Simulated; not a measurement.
# Angle-resolved view of monolayer T-TaS2

Aim: the bands that angle-resolved photoemission would see on monolayer T-TaS2, and the vacuum level. The plain 1×1 cell leaves out the charge-density wave that the real sheet forms.

Main program and level: unnamed code; DFT, PBEsol, plane-wave PAW, default files, scalar-relativistic, in the first sound run; inputs show where later runs differ.

### 1. The starting structure

The cell holds 3 atoms: 2 S and 1 Ta. Cell: a = 3.350 Å, b = 3.350 Å, c = 17.930 Å, α = 90.0°, β = 90.0°, γ = 120.0°. It derives from TaS2. How the cell was made: sheets cut from a layered crystal; 1 sheet. Regions: L1, 1 atom (1 S); L2, 1 atom (1 Ta); L3, 1 atom (1 S). Vacuum lies along c.

### 2. Relaxation

The cut or typed positions aren't at rest, and spectra shift with geometry, so the relaxation comes first. A dispersion term is on.

File input.yaml:

```yaml
crystal:
  lattice:
    - [3.35, 0.0, 0.0]
    - [-1.675, 2.901185103, 0.0]
    - [0.0, 0.0, 17.93]
  atoms:
    - { symbol: S, position: [0.333333333, 0.666666667, 0.581706637] }
    - { symbol: Ta, position: [0.0, 0.0, 0.5], spin: -0.6 }
    - { symbol: S, position: [0.666666667, 0.333333333, 0.418293363] }
magnetization:
  spin_polarized: true
kpoints:
  mp_grid: { grid: [6, 6, 1] }
scf:
  occupations: { method: fermi_dirac, width: 0.02 }
  n_extra_bands: 8
hamiltonian:
  xc: pbesol
  pseudopotentials: { kind: paw }
  dispersion: d3bj
output:
  forces: true
  write_potential: true
  volumetric_format: []
relax:
  f_tol: 0.03
  max_steps: 45
```

Command:

```
$ dft run input.yaml --threads 4 --pin off --max-ram 10240MiB --backend cpu --events-out ev --progress --plain --runs-dir out
```

Numbers of over 12 decimals in the logs are rounded to 6 here.

Output:

```text
scf.n_extra_bands = 8 over 13 filled bands (N_el = 25.0): the run solves 21 bands
Engine: dft, x86_64-unknown-linux-gnu
Pseudopotentials: kind: paw
Pseudopotential: S, paw, valence charge 6, recommended cutoff 420 eV (normal), S.paw
Pseudopotential: Ta, paw, valence charge 13, recommended cutoff 420 eV (normal), Ta.paw
Functional definition: PBEsol
  exchange = pbesol_x
  correlation = pbesol_c
Crystal: 3 atoms, lattice volume = 174.261 Å³
Basis set: ecut = 420 eV, 3455 PW (Γ), exchange–correlation on 48×48×240 points (8 copies of the dense FFT grid, shifted against one another)
Bands: 21, of which v1, the nominal top of the filled ones, is band 13 counted from 1 (12 counted from 0)
Symmetry: 12 space group operations
Space group: P-3m1 (ITA 164), of the structure as read, at distance tolerance 5.6e-5 Å
Magnetic group: BNS 164.85 (UNI 1315), of the structure as read, at distance tolerance 5.6e-5 Å
k-points: 7 of 36
Non-local potential: S, projectors of the file, l = 0: 2, l = 1: 2, l = 2: 2
Non-local potential: Ta, projectors of the file, l = 0: 3, l = 1: 2, l = 2: 2, l = 3: 1
PAW form: soft (Blöchl's): semilocal exchange-correlation on the pseudo side does not see the compensation charge
PAW frozen core: S, regenerated for the run's functional, and the local potential with it (the file was generated under x = pbe(κ = 0.804, μ = 0.219515), c = pbe(β = 0.066725))
PAW frozen core: Ta, regenerated for the run's functional, and the local potential with it (the file was generated under x = pbe(κ = 0.804, μ = 0.219515), c = pbe(β = 0.066725))
PAW one-centre angular grid: S, 110 points (default); XC on 64 Gauss nodes
PAW one-centre angular grid: Ta, 590 points (default); XC on 64 Gauss nodes
Initial density: superposition of atomic densities (neutral atoms: chi_scale 0, normalization atom)
Starting moments: Σ|m| = 0.6 μB on 1 of 3 sites
Initial wavefunctions: pseudopotential atomic-orbital guess
Functional: x = pbesol(κ = 0.804, μ = 0.123457), c = pbesol(β = 0.046)
SCF iter   1: F=—  HF=-11580.755445 eV  |F-HF|=—  |Δ(HF+E_count)|=         —  Δρ=1.46e-2 (↑1.35e-2 ↓1.46e-2)  dr2=1.65e0  dr2_m=8.56e-3  M=-0.476 μB ∫|m|=0.483 μB  β_m=0.30  ethr=3.10e-3  ⟨swp⟩=9.3  Hψ=2043  notcnv=0
Mixer restart at iter 1: flushing history
preconditioner: auto → none  [insulator: Δε(μ)=0.078 eV  Ē_g=11.346 eV  σ=0.020 eV  W_gap=0.72  n_scr=10 (ndim 8)  ℏωp=11.6 eV  f_vac=0.628  D(μ)=3.26/eV (n_scr^D=10)  ε∞_Penn≈2.0]
SCF iter   2: F=—  HF=-11580.157139 eV  |F-HF|=—  |Δ(HF+E_count)|=   5.98e-1  Δρ=7.69e-3 (↑7.20e-3 ↓7.69e-3)  dr2=3.16e-1  dr2_m=6.26e-3  M=-0.375 μB ∫|m|=0.394 μB  β_m=0.40  ethr=3.10e-3  ⟨swp⟩=2.8  Hψ=583  notcnv=0  defer=35
preconditioner: auto → LDOS  [metal: Δε(μ)=0.022 eV  Ē_g=11.028 eV  σ=0.020 eV  W_gap=0.27  n_scr=10 (ndim 8)  ℏωp=11.6 eV  f_vac=0.633  D(μ)=5.79/eV (n_scr^D=54)]
spin=Collinear: LDOS preconditioning applied to the charge; magnetization (m = ρ↑ − ρ↓) channel mixes plain (no charge-response kernel on spin).
SCF iter   3: F=—  HF=-11580.071911 eV  |F-HF|=—  |Δ(HF+E_count)|=   8.52e-2  Δρ=3.44e-3 (↑3.44e-3 ↓3.39e-3)  dr2=3.49e-2  dr2_m=5.21e-3  M=-0.232 μB ∫|m|=0.274 μB  β_m=0.60  ethr=1.26e-3  ⟨swp⟩=2.3  Hψ=466  notcnv=0  defer=46
SCF iter   4: F=—  HF=-11580.126846 eV  |F-HF|=—  |Δ(HF+E_count)|=         —  Δρ=2.28e-3 (↑1.96e-3 ↓2.28e-3)  dr2=2.95e-3  dr2_m=6.52e-3  M=-0.051 μB ∫|m|=0.073 μB  β_m=0.60  ethr=1.39e-4  ⟨swp⟩=3.2  Hψ=535  notcnv=0  defer=46
SCF iter   5: F=—  HF=-11580.126213 eV  |F-HF|=—  |Δ(HF+E_count)|=   6.33e-4  Δρ=9.17e-4 (↑9.17e-4 ↓9.13e-4)  dr2=2.19e-4  dr2_m=1.25e-3  M=-0.038 μB ∫|m|=0.048 μB  β_m=0.80  ethr=1.18e-5  ⟨swp⟩=2.4  Hψ=572  notcnv=0  defer=46
SCF iter   6: F=—  HF=-11580.126686 eV  |F-HF|=—  |Δ(HF+E_count)|=   4.73e-4  Δρ=2.19e-4 (↑2.19e-4 ↓1.90e-4)  dr2=1.45e-5  dr2_m=6.37e-5  M=-0.016 μB ∫|m|=0.017 μB  β_m=0.80  ethr=8.74e-7  ⟨swp⟩=2.8  Hψ=612  notcnv=0  defer=46
SCF iter   7: F=—  HF=-11580.126722 eV  |F-HF|=—  |Δ(HF+E_count)|=   3.53e-5  Δρ=8.14e-5 (↑8.14e-5 ↓7.37e-5)  dr2=1.77e-6  dr2_m=9.35e-6  M=-0.007 μB ∫|m|=0.007 μB  β_m=0.90  ethr=5.79e-8  ⟨swp⟩=3.0  Hψ=572  notcnv=0  defer=46
SCF iter   8: F=—  HF=-11580.126732 eV  |F-HF|=—  |Δ(HF+E_count)|=   1.08e-5  Δρ=2.03e-5 (↑2.03e-5 ↓1.49e-5)  dr2=4.03e-7  dr2_m=4.30e-7  M=-0.002 μB ∫|m|=0.002 μB  β_m=0.95  ethr=7.09e-9  ⟨swp⟩=3.3  Hψ=583  notcnv=0  defer=46
SCF iter   9: F=—  HF=-11580.126733 eV  |F-HF|=—  |Δ(HF+E_count)|=   1.19e-6  Δρ=7.57e-6 (↑6.51e-6 ↓7.57e-6)  dr2=2.60e-8  dr2_m=7.36e-8  M=-0.001 μB ∫|m|=0.001 μB  β_m=0.90  ethr=1.61e-9  ⟨swp⟩=2.4  Hψ=517  notcnv=0  defer=46
SCF iter  10: F=—  HF=-11580.126734 eV  |F-HF|=—  |Δ(HF+E_count)|=   7.64e-8  Δρ=1.44e-6 (↑1.37e-6 ↓1.44e-6)  dr2=9.80e-10  dr2_m=2.97e-9  M=-0.000 μB ∫|m|=0.000 μB  β_m=0.95  ethr=1.04e-10  ⟨swp⟩=2.7  Hψ=518  notcnv=0  defer=46
SCF iter  11: F=-11580.126734 eV  HF=-11580.126734 eV  |F-HF|=5.26e-10  |Δ(HF+E_count)|=   7.51e-9  Δρ=1.52e-7 (↑1.52e-7 ↓1.23e-7)  dr2=1.06e-10  dr2_m=1.81e-11  M=-0.000 μB ∫|m|=0.000 μB  ethr=3.92e-12  ⟨swp⟩=6.5  Hψ=1644  notcnv=0
WARN: the starting moments were not kept: the SCF closed with an absolute magnetisation of 1.1e-5 μB, where they sum to 0.6 μB in size (1 site). That is at most 0.1 of that sum. Measured as dr2_m measures the in/out step, that magnetisation stands 1.4e-11 eV from none, at or under the dr2_threshold of 2.3e-5 eV: it is no larger than a step whose dr2_m would equal this threshold. The system may hold no moment; this SC [...]
SCF 1 converged in 11 iterations: F = -11580.126734 eV  dr2 = 1.06e-10
  greatest PAW one-centre occupation: 1.000 electrons in one spin orbital (limit 2), on the Ta atom at site 1 (counted from 0), in its partial waves of l = 0
relax step   1: F+E_penalty+E_count = -11580.12673355 eV  Δ(F+E_penalty+E_count) = +0.000e0 eV  max|allowed force component| = 7.235e-1 eV/Å  Δτ_max = 0.0000 Å  (11 SCF iters, dr2 threshold 2.25e-5 eV, accepted)
Initial density: handed on by an earlier stage of this run
Starting moments: Σ|m| = 0.6 μB on 1 of 3 sites; this step starts from the density that it was given
Initial wavefunctions: those handed on with the density
iter 1 solved again at ethr=1.19e-4 eV; its pass at ethr=3.10e-3 eV (dr2=2.97e-2 eV) is discarded
SCF iter   1: F=—  HF=-11580.147125 eV  |F-HF|=—  |Δ(HF+E_count)|=         —  Δρ=1.28e-3 (↑1.28e-3 ↓1.28e-3)  dr2=2.69e-2  dr2_m=2.90e-9  M=0.000 μB ∫|m|=0.000 μB  β_m=0.30  ethr=1.19e-4  ⟨swp⟩=2.4  Hψ=1447  notcnv=0  defer=44
[...]
SCF 2 converged in 6 iterations: F = -11580.150125 eV  dr2 = 7.21e-6
relax step   2: F+E_penalty+E_count = -11580.15012514 eV  Δ(F+E_penalty+E_count) = -2.339e-2 eV  max|allowed force component| = 3.181e-1 eV/Å  Δτ_max = 0.0689 Å  (6 SCF iters, dr2 threshold 3.27e-5 eV, accepted)
SCF iter   1: F=—  HF=-11580.156629 eV  |F-HF|=—  |Δ(HF+E_count)|=         —  Δρ=4.08e-4 (↑4.08e-4 ↓4.08e-4)  dr2=1.40e-3  dr2_m=6.77e-11  M=-0.000 μB ∫|m|=0.000 μB  β_m=0.65  ethr=1.15e-4  ⟨swp⟩=3.9  Hψ=778  notcnv=0  defer=46
preconditioner: auto → none  [insulator: Δε(μ)=0.070 eV  Ē_g=10.637 eV  σ=0.020 eV  W_gap=0.70  n_scr=10 (ndim 8)  ℏωp=11.6 eV  f_vac=0.636  D(μ)=4.22/eV (n_scr^D=10)  ε∞_Penn≈2.2]
SCF iter   2: F=—  HF=-11580.157737 eV  |F-HF|=—  |Δ(HF+E_count)|=   1.11e-3  Δρ=1.89e-4 (↑1.89e-4 ↓1.89e-4)  dr2=7.86e-4  dr2_m=2.37e-11  M=-0.000 μB ∫|m|=0.000 μB  β_m=0.37  ethr=5.59e-6  ⟨swp⟩=3.3  Hψ=684  notcnv=0  defer=46
SCF iter   3: F=—  HF=-11580.157381 eV  |F-HF|=—  |Δ(HF+E_count)|=   3.56e-4  Δρ=1.51e-4 (↑1.51e-4 ↓1.50e-4)  dr2=1.19e-4  dr2_m=3.43e-11  M=-0.000 μB ∫|m|=0.000 μB  β_m=0.47  ethr=3.14e-6  ⟨swp⟩=2.0  Hψ=368  notcnv=0  defer=46
SCF iter   4: F=—  HF=-11580.157854 eV  |F-HF|=—  |Δ(HF+E_count)|=   4.74e-4  Δρ=5.68e-5 (↑5.68e-5 ↓5.67e-5)  dr2=2.46e-5  dr2_m=2.32e-11  M=-0.000 μB ∫|m|=0.000 μB  β_m=0.59  ethr=4.77e-7  ⟨swp⟩=2.3  Hψ=430  notcnv=0  defer=46
SCF iter   5: F=—  HF=-11580.157988 eV  |F-HF|=—  |Δ(HF+E_count)|=   1.34e-4  Δρ=2.10e-5 (↑2.10e-5 ↓2.09e-5)  dr2=5.47e-6  dr2_m=1.68e-11  M=-0.000 μB ∫|m|=0.000 μB  β_m=0.76  ethr=9.84e-8  ⟨swp⟩=2.9  Hψ=520  notcnv=0  defer=46
SCF iter   6: F=-11580.158011 eV  HF=-11580.158013 eV  |F-HF|=2.02e-6  |Δ(HF+E_count)|=   2.51e-5  Δρ=1.05e-5 (↑1.05e-5 ↓1.04e-5)  dr2=2.22e-6  dr2_m=3.64e-12  M=-0.000 μB ∫|m|=0.000 μB  ethr=2.19e-8  ⟨swp⟩=9.0  Hψ=2156  notcnv=0
the starting moments were not kept: the SCF closed with an absolute magnetisation of 2.7e-5 μB, where they sum to 0.6 μB in size (1 site). That is at most 0.1 of that sum. Measured as dr2_m measures the in/out step, that magnetisation stands 9.3e-11 eV from none, at or under the dr2_threshold of 6.3e-6 eV: it is no larger than a step whose dr2_m would equal this threshold.
SCF 3 converged in 6 iterations: F = -11580.158011 eV  dr2 = 2.22e-6
relax step   3: F+E_penalty+E_count = -11580.15801122 eV  Δ(F+E_penalty+E_count) = -7.886e-3 eV  max|allowed force component| = 2.715e-2 eV/Å  Δτ_max = 0.0225 Å  (6 SCF iters, dr2 threshold 6.33e-6 eV, accepted)
iter 1 solved again at ethr=7.11e-10 eV; its pass at ethr=3.10e-3 eV (dr2=1.78e-7 eV) is discarded
SCF iter   1: F=—  HF=-11580.158013 eV  |F-HF|=—  |Δ(HF+E_count)|=         —  Δρ=3.59e-6 (↑3.59e-6 ↓3.52e-6)  dr2=1.78e-7  dr2_m=8.99e-12  M=-0.000 μB ∫|m|=0.000 μB  β_m=0.65  ethr=7.11e-10  ⟨swp⟩=1.0  Hψ=924  notcnv=0  defer=46
preconditioner: auto → none  [insulator: Δε(μ)=0.080 eV  Ē_g=10.621 eV  σ=0.020 eV  W_gap=0.76  n_scr=10 (ndim 8)  ℏωp=11.6 eV  f_vac=0.636  D(μ)=3.79/eV (n_scr^D=10)  ε∞_Penn≈2.2]
SCF iter   2: F=—  HF=-11580.158013 eV  |F-HF|=—  |Δ(HF+E_count)|=   2.99e-7  Δρ=1.85e-6 (↑1.85e-6 ↓1.85e-6)  dr2=5.69e-8  dr2_m=5.89e-12  M=-0.000 μB ∫|m|=0.000 μB  β_m=0.40  ethr=7.11e-10  ⟨swp⟩=2.4  Hψ=460  notcnv=0  defer=46
SCF iter   3: F=—  HF=-11580.158013 eV  |F-HF|=—  |Δ(HF+E_count)|=   3.45e-8  Δρ=1.20e-6 (↑1.20e-6 ↓1.15e-6)  dr2=1.50e-8  dr2_m=5.37e-12  M=-0.000 μB ∫|m|=0.000 μB  β_m=0.43  ethr=2.28e-10  ⟨swp⟩=2.0  Hψ=378  notcnv=0  defer=46
SCF iter   4: F=—  HF=-11580.158013 eV  |F-HF|=—  |Δ(HF+E_count)|=   4.73e-8  Δρ=6.72e-7 (↑6.72e-7 ↓6.22e-7)  dr2=5.24e-9  dr2_m=3.70e-12  M=-0.000 μB ∫|m|=0.000 μB  β_m=0.57  ethr=6.02e-11  ⟨swp⟩=2.0  Hψ=386  notcnv=0  defer=46
SCF iter   5: F=-11580.158013 eV  HF=-11580.158013 eV  |F-HF|=7.00e-9  |Δ(HF+E_count)|=   2.48e-8  Δρ=6.19e-7 (↑6.19e-7 ↓5.96e-7)  dr2=7.73e-9  dr2_m=7.57e-13  M=-0.000 μB ∫|m|=0.000 μB  ethr=2.10e-11  ⟨swp⟩=6.3  Hψ=1688  notcnv=0
the starting moments were not kept: the SCF closed with an absolute magnetisation of 1.3e-5 μB, where they sum to 0.6 μB in size (1 site). That is at most 0.1 of that sum. Measured as dr2_m measures the in/out step, that magnetisation stands 2.2e-11 eV from none, at or under the dr2_threshold of 1.0e-7 eV: it is no larger than a step whose dr2_m would equal this threshold.
SCF 4 converged in 5 iterations: F = -11580.158013 eV  dr2 = 7.73e-9
relax step   4: F+E_penalty+E_count = -11580.15801284 eV  Δ(F+E_penalty+E_count) = -1.625e-6 eV  max|allowed force component| = 2.636e-2 eV/Å  Δτ_max = 0.0000 Å  (5 SCF iters, accepted)
NSCF: frozen V_eff on 7 k-points
the band table was solved once a step of the walk had ended and its energy, with any forces and stress, was formed, with the checks that follow a solve (2415 applications of the Hamiltonian). They found nothing against the state; the energy, forces and stress were not computed again (output.eigenvalues in the input reference)
WARN: The input density's exchange-correlation potential varies sharply where the density is thin. Do not read a vacuum level from v_tot or v_xc, or from such a field of the output density. On a cell that repeats whose density bears no net charge and no dipole along the vacuum's axis use v_es (v_loc + v_h of the components); under efield.dipole_correction with no amplitude use v_es + v_field, which holds any external [...]
SCF converged after 5 iterations
Magnetization: -0.0000 μB (12.5000 up, 12.5000 down)
Absolute magnetization: 0.0000 μB (∫|ρ↑−ρ↓|, with the PAW one-centre terms)
Spin contamination: 0.0000 ħ² per cell (⟨S²⟩ above its minimum at these occupations)
Per-site moments (μB) at R_I (Å): [(-9.7431307654235e-7, 1.012523), (-5.863166454131621e-6, 1.012523), (-9.74313076496493e-7, 1.012523)]
Free energy (F): -11580.158013 eV
Harris-Foulkes:  -11580.158013 eV  (|F-HF|=7.00e-9)
Internal energy: -11580.152649 eV  (E = F + TS)
E sigma→0 (E₀):  -11580.155331 eV
Entropy (-TS):   -0.005364 eV (-1.788 meV/atom)
Fermi energy:    0.223230 eV
--- Per-component energies (eV) ---
  E_band       = -448.255010
  E_kinetic    = 580.449305
  E_local      = -11346.236986  (includes V_loc(G=0)·N_el)
  E_nonlocal   = 74.345642
  E_hartree    = 5373.765590
  E_xc         = -409.641598
  E_vxc        = -379.010312  (∫ρ·V_xc dr)
  E_paw        = -9440.959494  (= ΣΔE_a)
  E_vpaw       = -125.327814  (= ΣTr[D̂ρ^β])
  E_aug_tail   = 0.000140  (compensation charges beyond the density's cutoff)
  E_ewald      = 3588.476181
  E_disp       = -0.688975  (pairwise vdW)
  E_core_change = 0.337545  (= ΣΔE_core)
  E_smearing   = -0.005364  (= −TS)
  E_closure    = -0.000000  (closes the sum)
  Σ components = -11580.158013   (vs F -11580.158013, Δ=0.00e0)
--- Forces (eV/Å), atoms counted from 1 ---
  atom   1  S      0.00000000     0.00000000    -0.02635825
  atom   2  Ta     0.00000000    -0.00000000     0.00000000
  atom   3  S      0.00000000    -0.00000000     0.02635825
  max |Σ_I F_I| component: 5.26e-31 eV/Å
--- Band table (eV; the first three rows and the last of 14) ---
  k-point 0 ↑: bands = [... 9 lower, -2.5601, -0.6486, -0.6486, 0.1856, 0.1856, 0.5394, 4.2158, 4.2158, ... 4 higher]
  k-point 1 ↑: bands = [... 9 lower, -2.8198, -1.9546, -1.6219, -0.0164, 1.2732, 1.3383, 3.4515, 4.1598, ... 4 higher]
  k-point 2 ↑: bands = [... 9 lower, -3.6969, -2.4529, -1.9860, -0.7686, 2.1417, 2.2831, 4.4568, 4.5336, ... 4 higher]
  k-point 6 ↓: bands = [... 9 lower, -3.5471, -3.5471, -3.3792, 1.4479, 1.7845, 1.7845, 4.5382, 4.5382, ... 4 higher]
--- Relaxed structure (4 steps of the walk, 4 accepted, 0 SCFs on fresh bases) ---
  F+E_penalty+E_count = -11580.15801284 eV   max|allowed force component| = 2.636e-2 eV/Å
  atoms:
    - { symbol: S, position: [0.333333, 0.666667, 0.584293] }
    - { symbol: Ta, position: [0, 0, 0.5] }
    - { symbol: S, position: [0.666667, 0.333333, 0.415707] }
```

Run time: 3.8 s. Hardware: 4 threads of AMD EPYC 7R13 (Zen 3), shared host; peak memory 0.51 GiB; 13 s of CPU time.

Relaxation path:

```csv
step,energy less that of the first step (eV),largest force component (eV/Å)
1,0.0000,0.7235
2,-0.0234,0.3181
3,-0.0313,0.0272
4,-0.0313,0.0264
```

The run keeps the 12 symmetry operations that it works with, so distortions that break them were not tested.

The atoms that moved most (Å):

```csv
atom,dx,dy,dz,length
S1,0.000,0.000,0.046,0.046
S3,0.000,0.000,-0.046,0.046
```

Final coordinates:

```cif
data_structure
_symmetry_space_group_name_H-M 'P 1'
_symmetry_Int_Tables_number 1
_cell_length_a 3.3500
_cell_length_b 3.3500
_cell_length_c 17.9300
_cell_angle_alpha 90.000
_cell_angle_beta 90.000
_cell_angle_gamma 120.000
_cell_volume 174.26
loop_
_atom_site_label
_atom_site_type_symbol
_atom_site_fract_x
_atom_site_fract_y
_atom_site_fract_z
_atom_site_occupancy
S1 S 0.33333 0.66667 0.58429 1
Ta2 Ta 0.00000 0.00000 0.50000 1
S3 S 0.66667 0.33333 0.41571 1
```

This step gave:

| Property | Result |
| --- | --- |
| free energy | -11580.1580 eV |
| energy at zero smearing | -11580.1553 eV |
| smearing term TS | 0.005364 eV |
| Fermi energy | 0.2232 eV |
| symmetry operations | 12 |
| work function, upper face | 4.891 eV |
| work function, lower face | 4.891 eV |

The relaxation ends 10 meV an atom lower, with a largest force component of 0.026 eV/Å. No moment survives the cycle: this start ends non-magnetic.

[end of part 1 of 3]

[Logs are printed without paths, hosts, clocks, repeated set-up lines and the standing remarks that a program may print on its own settings, such as how far it seeks lower states.]

[Hosts, paths, dates, database ids (printed as entryN), source tags and the programs' standing remarks are cut or masked in the printed files.]

[Maps of the electrostatic potential energy from the program leave out the sawtooth potential of an applied field or a dipole correction, so their vacuum need not be flat; work functions include it.]
